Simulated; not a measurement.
# Sharvin conductance of Tc (P6_3/mmc), part 3 of 3

Aim: how many channels does Tc (P6_3/mmc) offer at the Fermi level, and how does that depend on direction?

unnamed code; plane-wave DFT, PBE, PAW files; ballistic transport by layer matching (Landauer), zero bias.

So far. Step 5 (Current along the normal of (102)): The ballistic conductance of the lead is 1.6e15 S/m², 18 % over the 1.4e15 S/m² of the last finished run.

## (9) Transmission mesh of span 130 Å: output.transmission.kmesh = [56, 56] (continued)

Per spin. Table of open channels, zone mean, lead by energy, zero at the Fermi level:

```
energy (eV)  open channels, zone mean, lead
     -0.270                            1.56
     -0.234                            1.57
     -0.198                            1.55
     -0.162                            1.56
     -0.126                            1.53
     -0.090                            1.52
     -0.054                             1.5
     -0.018                            1.47
      0.018                            1.47
      0.054                            1.48
      0.090                            1.47
      0.126                            1.47
      0.162                            1.46
      0.198                            1.45
      0.234                            1.43
      0.270                            1.42
```

Open channels over k1 and k2. At -0.0180 eV from the Fermi level (the log's summary may quote the solved energy on the other side of it).

Ten even steps from '_' (0.28) to '@' (3.00), each cell a mean:
```
@@@@@@@@==::::::::::::--##@@@@@@@@@@@@++::::::::::::--%%@@@@
@@@@@@@@##::::::::::::::--%%@@@@@@@@@@%%::::::::::::::--%%@@
**%%@@@@%%::::::::::::::::::**@@@@@@##--::::::::::::::::::==
::::----==##::::::::::::::::==%%----::::::::::::::::::::::::
::::::::::::::::::--**++==::::::::::::::::::::::::::::::::::
::::::::::::::::::##==..--++==::::::::::::::::::::::::::::::
::::::::::::--==##==::____::--==++==--::::::::::::::::::::::
::::::::::::++==::::==--::::--==::::--++--::::::::::::++**--
%%==::::::::==--..__::::::==--::::..__::++::::::::::##@@@@@@
@@@@%%==::::::====..::::++@@@@%%++::::::++--::::::==@@@@@@@@
@@@@@@@@****::::++--==::==@@@@@@@@++::----++::::==##@@@@@@@@
@@@@@@@@%%==::::::**----::**@@@@@@@@--::--==++::::==++@@@@@@
@@@@@@@@##::::::::====__::::--**@@**::::::__++--::::::--##@@
**%%@@##--::::::::--++::__::--::::::::::::____**--::::::::==
::----::::::::::::::--==++==--==::::::------++**==::::::::::
::::::::::::::::::::::::::--++====..__..==**==::::::::::::::
::::::::::::::::::::::::::::::::--==----**--::::::::::::::::
::::::::::::::::::::::::::::----::::--====::::::--==::::::::
::::::::::::::::::::::::==****%%::::::::::::::::--******==--
%%++--::::::::::::::--##@@@@@@@@##--::::::::::::::==@@@@@@@@
@@@@%%--::::::::::::==@@@@@@@@@@@@##::::::::::::::--%%@@@@@@
@@@@@@##::::::::::::::**@@@@@@@@@@@@##::::::::::::::**@@@@@@
```
Columns: k1 (b1) from -0.5 to 0.482; rows upwards: k2 (b2) from -0.5 to 0.482.

K parallel (0, 0); listed up to 1.5 Å⁻¹. Im kz of the slowest decaying states against energy, zero at the Fermi level:

```
energy (eV)  decay 1 (Å⁻¹)  decay 2 (Å⁻¹)  decay 3 (Å⁻¹)  decay 4 (Å⁻¹)
     -0.270          0.138          0.352          0.544              -
     -0.234          0.122          0.360          0.550              -
     -0.198          0.104          0.368          0.556              -
     -0.162         0.0806          0.376          0.562              -
     -0.126         0.0455          0.383          0.568           1.50
     -0.090          0.389          0.574           1.50              -
     -0.054          0.396          0.580           1.49              -
     -0.018          0.402          0.585           1.49              -
      0.018          0.407          0.591           1.49              -
      0.054          0.412          0.596           1.48              -
      0.090          0.418          0.602           1.48              -
      0.126          0.422          0.607           1.48              -
      0.162          0.427          0.612           1.47              -
      0.198          0.431          0.617           1.47              -
      0.234          0.435          0.622           1.47              -
      0.270          0.439          0.627           1.46              -
```

## (10) Conductance against the mesh

This step: plane-wave DFT, PBE, PAW files; ballistic transport by layer matching (Landauer), zero bias; conductance against the mesh across the current.

Ballistic conductance of the lead against span of the mesh:

```csv
span of the mesh (Å),ballistic conductance of the lead (S/m²)
20.0,1.7e15
40.0,1.8e15
80.0,1.8e15
130.0,1.8e15
```

## (11) Outcome

| Item | Value |
| --- | --- |
| Sharvin conductance along the normal of (001) | 1.8e15 S/m² |
| Sharvin conductance along the normal of (100) | 1.4e15 S/m² |
| Sharvin conductance along the normal of (102) | 1.6e15 S/m² |
| DOS at the Fermi level per atom | 0.939 states/eV an atom |
| r.m.s. Fermi speed | 6.2e5 m/s |
| resistivity × relaxation time | 7.3e-22 Ω m s |

**Reading.** Tc (P6_3/mmc) conducts ballistically at 1.4 to 1.8×10¹⁵ S/m², above copper's free-electron value, G0 k_F²/4π = 1.14×10¹⁵ S/m² for k_F = 1.36 Å⁻¹. The mean over these directions is 1.6×10¹⁵ S/m²; for a spherical Fermi surface 3/(4 G/A) would give ρλ = 4.7×10⁻¹⁶ Ω m², and narrow wires want a small ρλ. The best direction conducts 28 % more than the worst, well beyond the error estimate of up to 4.6 % for each. This Fermi surface has several sheets, so the spherical formula is a guide alone. A ballistic conductance counts channels; it says nothing of how often electrons scatter.

Measured cost of this study's runs, whether or not they are used above (PBE, Tc, 2 atoms, k-mesh 17×17×9, cutoff 500 eV), all on 4 threads of Arm Neoverse V2, shared host:

| run | runs | wall time |
| --- | --- | --- |
| SCF and transmission | 2 | 29 to 70 s each |
| SCF and transmission (altered settings) | 2 | 4.5 to 9.6 s each |

[Logs are printed without paths, hosts, clocks, repeated set-up lines and the standing remarks that a program may print on its own settings, such as how far it seeks lower states.]

[Hosts, paths, dates, database ids (printed as entryN), source tags and the programs' standing remarks are cut or masked in the printed files.]
